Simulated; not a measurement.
## NaFeO2: which magnetic order is lowest

Aim: find out whether NaFeO2 carries moments, and which collinear order costs least.

Main program and level: unnamed code; PBEsol with U = 4.5 eV on Fe d; plane-wave spin-polarised DFT, collinear, default PAW files, self-consistent single point.

The database entry behind the starting cell differs from later determinations by our own check (an axis about 1.0 % short against later determinations), so it need not match the best structure at ambient conditions.

## Step 1: The starting structure

Symmetry: R-3m, No. 166, trigonal system. The conventional cell has a = 3.019 Å, b = 3.019 Å, c = 15.934 Å, α = 90.00°, β = 90.00°, γ = 120.00°. Nearest to Na lie 6 O at 2.49 Å. Fe has 6 O at 1.95 Å nearest. O has 3 Fe at 1.95 Å and 3 Na at 2.49 Å nearest. Farther neighbours and most contacts between anions are not listed.

## Step 2: Order 1, typed as ferro +

The first start has every moment pointing the same way.

input.yaml

```yaml
crystal:
  lattice:
    - [1.5093688722, 0.8714345246, 5.311356463]
    - [-1.5093688722, 0.8714345246, 5.311356463]
    - [0.0, -1.7428690493, 5.311356463]
  atoms:
    - { symbol: Na, position: [0.0, 0.0, 0.0] }
    - { symbol: Fe, position: [0.5, 0.5, 0.5], spin: 4.0 }
    - { symbol: O, position: [0.778, 0.778, 0.778] }
    - { symbol: O, position: [0.222, 0.222, 0.222] }
magnetization:
  spin_polarized: true
kpoints:
  mp_grid: { grid: [10, 10, 10] }
hamiltonian:
  xc: pbesol
  hubbard: { sites: [{ species: Fe, l: d, u_eff: 4.5 }] }
scf:
  occupations: { method: fermi_dirac, width: 0.05 }
  lower_state_search: "off"
checkpoint:
  write: ground.run
  compress: false
  write_wavefunctions: false
  write_every: 100000
```

Started as:

```bash
dft run input.yaml --threads 4 --pin off --max-ram 8192MiB --backend cpu --events-out ev --progress --plain --runs-dir out
```

Numbers of over 12 decimals in the logs are rounded to 6 here.

Output:

```text
basis.fft_grid_basis auto: the FFT boxes are laid along the combinations [[1, 0, -1], [0, 1, -1], [0, 0, 1]] of the cell's own vectors, 3.019, 3.019 and 5.590 Å long. The dense box has 24×24×40 points. Along the cell's own vectors, as sized, it would have 40×40×40, 2.78 times as many. Of the 12 symmetry operations that the crystal satisfies within crystal.symmetry.tolerance (time reversal apart; of a slab, those that [...]
Na: projections on atomic orbitals take those of the free atom [He] 2s2 2p6 3s1, of charge +0.00 (hamiltonian.pseudopotentials.projection_atoms); the dataset's partial waves leave at most 1.8e-8 of an orbital's norm unspanned inside its sphere
Fe: projections on atomic orbitals take those of the free atom [Ne] 3s2 3p6 3d6 4s2, of charge +0.00 (hamiltonian.pseudopotentials.projection_atoms); the dataset's partial waves leave at most 1.1e-6 of an orbital's norm unspanned inside its sphere
O: projections on atomic orbitals take those of the free atom [He] 2s2 2p4, of charge +0.00 (hamiltonian.pseudopotentials.projection_atoms); the dataset's partial waves leave at most 1.9e-8 of an orbital's norm unspanned inside its sphere
Engine: dft, aarch64-unknown-linux-gnu
Pseudopotentials: kind: paw
Pseudopotential: Na, paw, valence charge 9, recommended cutoff 420 eV (normal), Na.paw
Pseudopotential: Fe, paw, valence charge 16, recommended cutoff 420 eV (normal), Fe.paw
Pseudopotential: O, paw, valence charge 6, recommended cutoff 420 eV (normal), O.paw
Functional definition: PBEsol
  exchange = pbesol_x
  correlation = pbesol_c
Crystal: 4 atoms, lattice volume = 41.917 Å³
Basis set: ecut = 420 eV, 803 PW (Γ), FFT grids on a1−a3, a2−a3, a3
Bands: 25, of which v1, the nominal top of the filled ones, is band 19 counted from 1 (18 counted from 0)
Symmetry: 12 space group operations
Space group: R-3m (ITA 166), of the structure as read, at distance tolerance 3.5e-5 Å
Magnetic group: BNS 166.97 (UNI 1327), of the structure as read, at distance tolerance 3.5e-5 Å
k-points: 116 of 1000
Non-local potential: Na, projectors of the file, l = 0: 3, l = 1: 2, l = 2: 1
Non-local potential: Fe, projectors of the file, l = 0: 3, l = 1: 2, l = 2: 3, l = 3: 1
Non-local potential: O, projectors of the file, l = 0: 2, l = 1: 2, l = 2: 1
PAW form: soft (Blöchl's): semilocal exchange-correlation on the pseudo side does not see the compensation charge
PAW frozen core: Na, regenerated for the run's functional, and the local potential with it (the file was generated under x = pbe(κ = 0.804, μ = 0.219515), c = pbe(β = 0.066725))
PAW frozen core: Fe, regenerated for the run's functional, and the local potential with it (the file was generated under x = pbe(κ = 0.804, μ = 0.219515), c = pbe(β = 0.066725))
PAW frozen core: O, regenerated for the run's functional, and the local potential with it (the file was generated under x = pbe(κ = 0.804, μ = 0.219515), c = pbe(β = 0.066725))
PAW one-centre angular grid: Na, 110 points (default); XC on 64 Gauss nodes
PAW one-centre angular grid: Fe, 590 points (default); XC on 64 Gauss nodes
PAW one-centre angular grid: O, 110 points (default); XC on 64 Gauss nodes
Initial density: superposition of atomic densities (chi_scale 0.1, normalization cell, long waves kept (reshape's long-wave potential 0.18 eV rms))
Starting moments: Σ|m| = 4 μB on 1 of 4 sites
Initial wavefunctions: pseudopotential atomic-orbital guess
Functional: x = pbesol(κ = 0.804, μ = 0.123457), c = pbesol(β = 0.046)
SCF iter   1: F=—  HF=-7044.727203 eV  |F-HF|=—  |Δ(HF+E_count)|=         —  Δρ=7.04e-2 (↑7.04e-2 ↓5.82e-2)  dr2=2.31e0  dr2_m=9.56e-1  M=4.845 μB ∫|m|=4.845 μB  β_m=0.30  ethr=3.10e-3  ⟨swp⟩=5.5  Hψ=22205  notcnv=0
preconditioner: auto → Kerker (q_TF=auto, 2.672 Å⁻¹)  [metal: Δε(μ)=0.001 eV  Ē_g=17.292 eV  σ=0.050 eV  W_gap=0.01  n_scr=16 (ndim 8)  ℏωp=29.8 eV  f_vac=0.000  D(μ)=2.03/eV (n_scr^D=22)]
spin=Collinear: Kerker preconditioning applied to the charge; magnetization (m = ρ↑ − ρ↓) channel mixes plain (no charge-response kernel on spin).
SCF iter   2: F=—  HF=-7044.526403 eV  |F-HF|=—  |Δ(HF+E_count)|=   2.01e-1  Δρ=5.22e-2 (↑4.87e-2 ↓5.22e-2)  dr2=1.27e0  dr2_m=7.58e-1  M=5.000 μB ∫|m|=5.000 μB  β_m=0.30  ethr=3.10e-3  ⟨swp⟩=2.3  Hψ=9767  notcnv=0  defer=200
Mixer restart at iter 2: flushing history
preconditioner: auto → none  [insulator: Δε(μ)=0.593 eV  Ē_g=17.303 eV  σ=0.050 eV  W_gap=0.99  n_scr=16 (ndim 8)  ℏωp=29.8 eV  f_vac=0.000  D(μ)=0.01/eV (n_scr^D=0)  ε∞_Penn≈4.0]
spin-set hold released at iteration 2 (the charge has settled, or the pull on large starting moments outlasts its swing): the magnetisation degrees of freedom join the quasi-Newton model from the next iteration; the mixer history was flushed
SCF iter   3: F=—  HF=-7044.290334 eV  |F-HF|=—  |Δ(HF+E_count)|=   2.36e-1  Δρ=3.67e-2 (↑3.67e-2 ↓3.14e-2)  dr2=2.67e-1  dr2_m=3.69e-1  M=5.000 μB ∫|m|=5.000 μB  β_m=0.48  ethr=3.10e-3  ⟨swp⟩=2.9  Hψ=9462  notcnv=0  defer=200
SCF iter   4: F=—  HF=-7044.388018 eV  |F-HF|=—  |Δ(HF+E_count)|=   9.77e-2  Δρ=2.00e-2 (↑5.74e-3 ↓2.00e-2)  dr2=1.36e-1  dr2_m=4.87e-2  M=5.000 μB ∫|m|=5.000 μB  β_m=0.47  ethr=7.21e-4  ⟨swp⟩=2.6  Hψ=12464  notcnv=0  defer=192
SCF iter   5: F=—  HF=-7044.389802 eV  |F-HF|=—  |Δ(HF+E_count)|=   1.78e-3  Δρ=8.29e-3 (↑4.44e-3 ↓8.29e-3)  dr2=4.08e-2  dr2_m=4.91e-3  M=5.000 μB ∫|m|=5.000 μB  β_m=0.43  ethr=3.69e-4  ⟨swp⟩=3.2  Hψ=11002  notcnv=0  defer=212
SCF iter   6: F=—  HF=-7044.383608 eV  |F-HF|=—  |Δ(HF+E_count)|=   6.19e-3  Δρ=2.22e-3 (↑1.86e-3 ↓2.22e-3)  dr2=2.14e-3  dr2_m=9.95e-4  M=5.000 μB ∫|m|=5.000 μB  β_m=0.44  ethr=1.10e-4  ⟨swp⟩=2.2  Hψ=9753  notcnv=0  defer=232
SCF iter   7: F=—  HF=-7044.383988 eV  |F-HF|=—  |Δ(HF+E_count)|=   3.80e-4  Δρ=7.17e-4 (↑6.46e-4 ↓7.17e-4)  dr2=6.72e-5  dr2_m=1.57e-4  M=5.000 μB ∫|m|=5.000 μB  β_m=0.66  ethr=5.79e-6  ⟨swp⟩=2.5  Hψ=8817  notcnv=0  defer=232
SCF iter   8: F=—  HF=-7044.384115 eV  |F-HF|=—  |Δ(HF+E_count)|=   1.27e-4  Δρ=3.76e-4 (↑1.90e-4 ↓3.76e-4)  dr2=3.73e-5  dr2_m=2.26e-5  M=5.000 μB ∫|m|=5.000 μB  β_m=0.69  ethr=1.82e-7  ⟨swp⟩=2.0  Hψ=9028  notcnv=0  defer=232
SCF iter   9: F=—  HF=-7044.384120 eV  |F-HF|=—  |Δ(HF+E_count)|=   5.02e-6  Δρ=1.49e-4 (↑3.35e-5 ↓1.49e-4)  dr2=7.07e-6  dr2_m=2.78e-6  M=5.000 μB ∫|m|=5.000 μB  β_m=0.81  ethr=1.01e-7  ⟨swp⟩=2.1  Hψ=8923  notcnv=0  defer=232
SCF iter  10: F=—  HF=-7044.384120 eV  |F-HF|=—  |Δ(HF+E_count)|=   1.65e-7  Δρ=1.39e-5 (↑1.39e-5 ↓1.05e-5)  dr2=1.65e-7  dr2_m=3.82e-8  M=5.000 μB ∫|m|=5.000 μB  β_m=0.84  ethr=1.91e-8  ⟨swp⟩=1.5  Hψ=6964  notcnv=0  defer=232
SCF iter  11: F=-7044.384120 eV  HF=-7044.384120 eV  |F-HF|=3.09e-11  |Δ(HF+E_count)|=   3.38e-8  Δρ=1.65e-6 (↑1.54e-6 ↓1.65e-6)  dr2=1.53e-9  dr2_m=4.55e-10  M=5.000 μB ∫|m|=5.000 μB  ethr=2.70e-10  ⟨swp⟩=2.3  Hψ=11134  notcnv=0
SCF 1 converged in 11 iterations: F = -7044.384120 eV  dr2 = 1.53e-9
  greatest PAW one-centre occupation: 1.003 electrons in one spin orbital (limit 2), on the Fe atom at site 1 (counted from 0), in its partial waves of l = 1
SCF converged after 11 iterations
Magnetization: 5.0000 μB (21.0000 up, 16.0000 down)
Absolute magnetization: 5.0003 μB (∫|ρ↑−ρ↓|, with the PAW one-centre terms)
Spin contamination: 0.0037 ħ² per cell (⟨S²⟩ above its minimum at these occupations)
Per-site moments (μB) at R_I (Å): [(0.010081, 1.025844), (3.887167, 0.805692), (0.299406, 0.805692), (0.299406, 0.805692)]
Free energy (F): -7044.384120 eV
Harris-Foulkes:  -7044.384120 eV  (|F-HF|=3.09e-11)
Internal energy: -7044.384120 eV  (E = F + TS)
E sigma→0 (E₀):  -7044.384120 eV
Entropy (-TS):   -0.000000 eV (-0.000 meV/atom)
Fermi energy:    10.619595 eV
--- Per-component energies (eV) ---
  E_band       = -529.528827
  E_kinetic    = 811.994395
  E_local      = -4768.732556  (includes V_loc(G=0)·N_el)
  E_nonlocal   = 440.240048
  E_hartree    = 1894.464976
  E_xc         = -300.524524
  E_vxc        = -387.212783  (∫ρ·V_xc dr)
  E_hubbard    = 1.498870  (on-site DFT+U / exact-exchange correction)
  E_vhub       = -10.089277  (the Hubbard potential's part of the band-sum identity)
  E_paw        = -1892.935100  (= ΣΔE_a)
  E_vpaw       = -404.664163  (= ΣTr[D̂ρ^β])
  E_aug_tail   = 0.005984  (compensation charges beyond the density's cutoff)
  E_ewald      = -3230.700684
  E_core_change = 0.304471  (= ΣΔE_core)
  E_smearing   = -0.000000  (= −TS)
  E_closure    = -0.000000  (closes the sum)
  Σ components = -7044.384120   (vs F -7044.384120, Δ=0.00e0)
Occupation matrices written to <dir>
```

Run time: 3.8 s. Hardware: 4 threads of Arm Neoverse V2, shared host; peak memory 0.49 GiB.

Reading the cycles: dr2 is the Hartree energy of the density residual (eV), the measure of convergence; HF is the Harris–Foulkes estimate of the energy, which meets the free energy F at convergence.

Site moment by atom:

```
atom  site moment (μB)
 Na1              0.01
 Fe2              3.89
  O3              0.30
  O4              0.30
```

The run ends ferromagnetic, with moments up to 3.89 μB.

## Step 3: Run 2 (antiferro q=(0,1/2,1/2) +−)

Wavevectors q are in fractions of the reciprocal vectors of the first cell as typed.

Opposed moments come next; the k mesh has the same density, so that energies compare.

This order needs a doubled cell of 8 atoms.

input.yaml, the sections that differ from step 2:

```yaml
crystal:
  lattice:
    - [1.5093688722, 0.8714345246, 5.311356463]
    - [-3.0187377444, 1.7428690492, 10.622712926]
    - [-1.5093688722, -0.8714345247, 10.622712926]
  atoms:
    - { symbol: Na, position: [0.0, 0.0, 0.0] }
    - { symbol: Na, position: [0.0, 0.5, 0.0] }
    - { symbol: Fe, position: [0.5, 0.0, 0.5], spin: 4.0 }
    - { symbol: Fe, position: [0.5, 0.5, 0.5], spin: -4.0 }
    - { symbol: O, position: [0.778, 0.0, 0.778] }
    - { symbol: O, position: [0.778, 0.5, 0.778] }
    - { symbol: O, position: [0.222, 0.0, 0.222] }
    - { symbol: O, position: [0.222, 0.5, 0.222] }
kpoints:
  mp_grid: { grid: [10, 5, 10] }
# magnetization, hamiltonian, scf, checkpoint: as in step 2
```

Output:

```text
[...]
Crystal: 8 atoms, lattice volume = 83.833 Å³
Basis set: ecut = 420 eV, 1631 PW (Γ), FFT grids on a1, a2−a3, −2a1+a3
Bands: 50, of which v1, the nominal top of the filled ones, is band 37 counted from 1 (36 counted from 0)
Symmetry: 4 space group operations
[...]
k-points: 156 of 500
[...]
Starting moments: Σ|m| = 8 μB on 2 of 8 sites
Starting magnetic order: antiferromagnet; a translation exchanges its spin sublattices: spin-degenerate at every k-point
[...]
SCF iter   1: F=—  HF=-14089.990153 eV  |F-HF|=—  |Δ(HF+E_count)|=         —  Δρ=5.82e-2 (↑5.82e-2 ↓5.82e-2)  dr2=5.16e0  dr2_m=1.09e0  M=0.000 μB ∫|m|=8.318 μB  β_m=0.30  ethr=3.10e-3  ⟨swp⟩=6.0  Hψ=27081  notcnv=0  defer=96
[...]
spin=Collinear: Resta preconditioning applied to the charge; magnetization (m = ρ↑ − ρ↓) channel mixes plain (no charge-response kernel on spin).
SCF iter   2: F=—  HF=-14089.154543 eV  |F-HF|=—  |Δ(HF+E_count)|=   8.36e-1  Δρ=4.44e-2 (↑4.44e-2 ↓4.44e-2)  dr2=2.00e0  dr2_m=1.13e0  M=0.000 μB ∫|m|=8.812 μB  β_m=0.30  ethr=3.10e-3  ⟨swp⟩=3.0  Hψ=15563  notcnv=0  defer=704
[...]
SCF iter  11: F=-14088.971691 eV  HF=-14088.971691 eV  |F-HF|=3.74e-8  |Δ(HF+E_count)|=   6.08e-8  Δρ=4.72e-6 (↑4.72e-6 ↓4.72e-6)  dr2=6.31e-8  dr2_m=1.74e-9  M=0.000 μB ∫|m|=8.890 μB  ethr=1.35e-10  ⟨swp⟩=2.0  Hψ=14196  notcnv=0
SCF 1 converged in 11 iterations: F = -14088.971691 eV  dr2 = 6.31e-8
[...]
SCF converged after 11 iterations
Magnetization: 0.0000 μB (37.0000 up, 37.0000 down)
Absolute magnetization: 8.8962 μB (∫|ρ↑−ρ↓|, with the PAW one-centre terms)
[...]
Per-site moments (μB) at R_I (Å): [(0.010110, 1.025844), (-0.010110, 1.025844), (3.826483, 0.805692), (-3.826483, 0.805692), (-0.084413, 0.805692), (0.084413, 0.805692), (-0.084413, 0.805692), (0.084413, 0.805692)]
Free energy (F): -14088.971691 eV
[...]
Internal energy: -14088.971691 eV  (E = F + TS)
E sigma→0 (E₀):  -14088.971691 eV
Entropy (-TS):   -0.000000 eV (-0.000 meV/atom)
Fermi energy:    10.669993 eV
[...]
Occupation matrices written to <dir>
```

The job ended after 9.4 s (4 threads; peak memory 1.1 GiB; 35 s of CPU time).

Site moment by atom:

```
atom  site moment (μB)
 Na1              0.01
 Na2             -0.01
 Fe3              3.83
 Fe4             -3.83
  O5             -0.08
  O6              0.08
  O7             -0.08
  O8              0.08
```

The run ends antiferromagnetic, with moments up to 3.83 μB, 25.4 meV an atom below the first run in free energy.

## Step 4: Order 3, typed as antiferro q=(0,0,1/2) +−

The density is converged from the given moments; the state reached depends on that start.

The cell is doubled to 8 atoms to hold this order.

This run holds the same structure in another cell (b 11.180 → 5.590 Å, c 10.765 → 11.180 Å, α 15.7 → 31.3°, β 27.5 → 31.3°).

input.yaml, the sections that differ from step 3:

```yaml
crystal:
  lattice:
    - [1.5093688722, 0.8714345246, 5.311356463]
    - [-1.5093688722, 0.8714345246, 5.311356463]
    - [0.0, -3.4857380986, 10.622712926]
  atoms:
    - { symbol: Na, position: [0.0, 0.0, 0.0] }
    - { symbol: Na, position: [0.0, 0.0, 0.5] }
    - { symbol: Fe, position: [0.5, 0.5, 0.25], spin: 4.0 }
    - { symbol: Fe, position: [0.5, 0.5, 0.75], spin: -4.0 }
    - { symbol: O, position: [0.778, 0.778, 0.389] }
    - { symbol: O, position: [0.778, 0.778, 0.889] }
    - { symbol: O, position: [0.222, 0.222, 0.111] }
    - { symbol: O, position: [0.222, 0.222, 0.611] }
kpoints:
  mp_grid: { grid: [10, 10, 5] }
# magnetization, hamiltonian, scf, checkpoint: as in step 3
```

Output:

```text
[...]
Crystal: 8 atoms, lattice volume = 83.833 Å³
Basis set: ecut = 420 eV, 1629 PW (Γ), FFT grids on a1−a2, a2, −a1−a2+a3
Bands: 50, of which v1, the nominal top of the filled ones, is band 37 counted from 1 (36 counted from 0)
[... 1 set-up line as in the run before ...]
[...]
k-points: 141 of 500
[...]
Starting moments: Σ|m| = 8 μB on 2 of 8 sites
[...]
Free energy (F): -14088.973235 eV
[...]
Internal energy: -14088.973235 eV  (E = F + TS)
E sigma→0 (E₀):  -14088.973235 eV
Entropy (-TS):   -0.000000 eV (-0.000 meV/atom)
Fermi energy:    10.672139 eV
[...]
Occupation matrices written to <dir>
[key lines of the parts left out:]
SCF converged after 11 iterations
Magnetization: 0.0000 μB (37.0000 up, 37.0000 down)
```

It took 8.4 s on 4 threads; peak memory 1.1 GiB; 31 s of CPU time.

Site moment by atom:

```
atom  site moment (μB)
 Na1              0.00
 Na2              0.00
 Fe3              3.83
 Fe4             -3.83
  O5              0.08
  O6             -0.08
  O7              0.08
  O8             -0.08
```

The run ends antiferromagnetic, with moments up to 3.83 μB, 25.6 meV an atom below the first run in free energy.

## Step 5: Order 4, typed as antiferro q=(1/2,1/2,1/2) +−

A self-consistent run from these starting moments shows which magnetic state they lead to.

This order needs a doubled cell of 8 atoms.

This run holds the same structure in another cell (a 5.590 → 11.180 Å, b 5.590 → 10.765 Å, c 11.180 → 10.765 Å, α 31.3 → 16.1°, β 31.3 → 15.7°, γ 31.3 → 15.7°).

input.yaml, the sections that differ from step 4:

```yaml
crystal:
  lattice:
    - [3.0187377444, 1.7428690492, 10.622712926]
    - [0.0, 1.7428690492, 10.622712926]
    - [1.5093688722, -0.8714345247, 10.622712926]
  atoms:
    - { symbol: Na, position: [0.0, 0.0, 0.0] }
    - { symbol: Na, position: [0.5, 0.0, 0.0] }
    - { symbol: Fe, position: [0.75, 0.5, 0.5], spin: 4.0 }
    - { symbol: Fe, position: [0.25, 0.5, 0.5], spin: -4.0 }
    - { symbol: O, position: [0.611, 0.778, 0.778] }
    - { symbol: O, position: [0.111, 0.778, 0.778] }
    - { symbol: O, position: [0.889, 0.222, 0.222] }
    - { symbol: O, position: [0.389, 0.222, 0.222] }
kpoints:
  mp_grid: { grid: [5, 10, 10] }
# magnetization, hamiltonian, scf, checkpoint: as in step 4
```

Output:

```text
[...]
Crystal: 8 atoms, lattice volume = 83.833 Å³
Basis set: ecut = 420 eV, 1589 PW (Γ), FFT grids on a1−a3, a2−a3, a3
Bands: 50, of which v1, the nominal top of the filled ones, is band 37 counted from 1 (36 counted from 0)
[... 1 set-up line as in the run before ...]
[...]
k-points: 58 of 500
[...]
Starting moments: Σ|m| = 8 μB on 2 of 8 sites
[...]
Free energy (F): -14088.771396 eV
[...]
Internal energy: -14088.771395 eV  (E = F + TS)
E sigma→0 (E₀):  -14088.771396 eV
Entropy (-TS):   -0.000000 eV (-0.000 meV/atom)
Fermi energy:    10.623164 eV
[...]
Occupation matrices written to <dir>
[key lines of the parts left out:]
SCF converged after 11 iterations
Magnetization: 0.0000 μB (37.0000 up, 37.0000 down)
```

Wall time 3.5 s (4 threads); peak memory 0.68 GiB; 13 s of CPU time.

The run ends antiferromagnetic, with moments up to 3.89 μB, 0.394 meV an atom below the first run in free energy.

## Step 6: The states side by side

Lowest of the starts tried; no proof of the ground state. Ranking, by row:

```
                 typed order        final state  order kept  energy over the lowest (meV an atom)  energy (meV a magnetic atom)  largest moment (μB)  net moment (μB a cell)  atoms
    antiferro q=(0,0,1/2) +-  antiferromagnetic         yes                                     0                             0                3.826                       0      8
  antiferro q=(0,1/2,1/2) +-  antiferromagnetic         yes                                 0.193                         0.772                3.826                       0      8
antiferro q=(1/2,1/2,1/2) +-  antiferromagnetic         yes                                 25.23                         100.9                3.886                       0      8
                     ferro +      ferromagnetic         yes                                 25.62                         102.5                3.887                       5      4
```

## Step 7: Summary of results

```yaml
lowest_state_found: antiferromagnetic (typed antiferro q=(0,0,1/2) +−)
largest_site_moment_in_that_state: 3.83 μB
net_moment_a_cell_in_that_state: 0 μB
next_state: antiferromagnetic, 0.772 meV a magnetic atom higher
```

**Reading.** Of the runs that finished, the antiferromagnetic state from the start «antiferro q=(0,0,1/2) +−» lies lowest, with moments up to 3.83 μB, 0.77 meV a magnetic atom below the next, another antiferromagnetic state. The two lowest states lie so close that the mesh, the functional or spin–orbit coupling could swap them. The moments on Fe change by no more than 2 % between the orders, so they keep their size.

To bear in mind: Only 4 distinct end states were reached, which is no proof of the ground state: further patterns and wavevectors are not in the ranking. The cell is a database entry; whether it is the phase that this substance takes at low temperature was not checked, so the results belong to this structure alone. The program's own search for lower states was off in the run that this rests on.

[Logs and program files are shortened in this print: banners, set-up blocks, solver, clock and traceback lines can be left out without a mark of their own.]

[Logs are printed without paths, hosts, clocks, repeated set-up lines and the standing remarks that a program may print on its own settings, such as how far it seeks lower states.]

[Hosts, paths, dates, database ids (printed as entryN), source tags and the programs' standing remarks are cut or masked in the printed files.]

[Where a cell is said to come from a database of computed structures, the database is the Materials Project.]
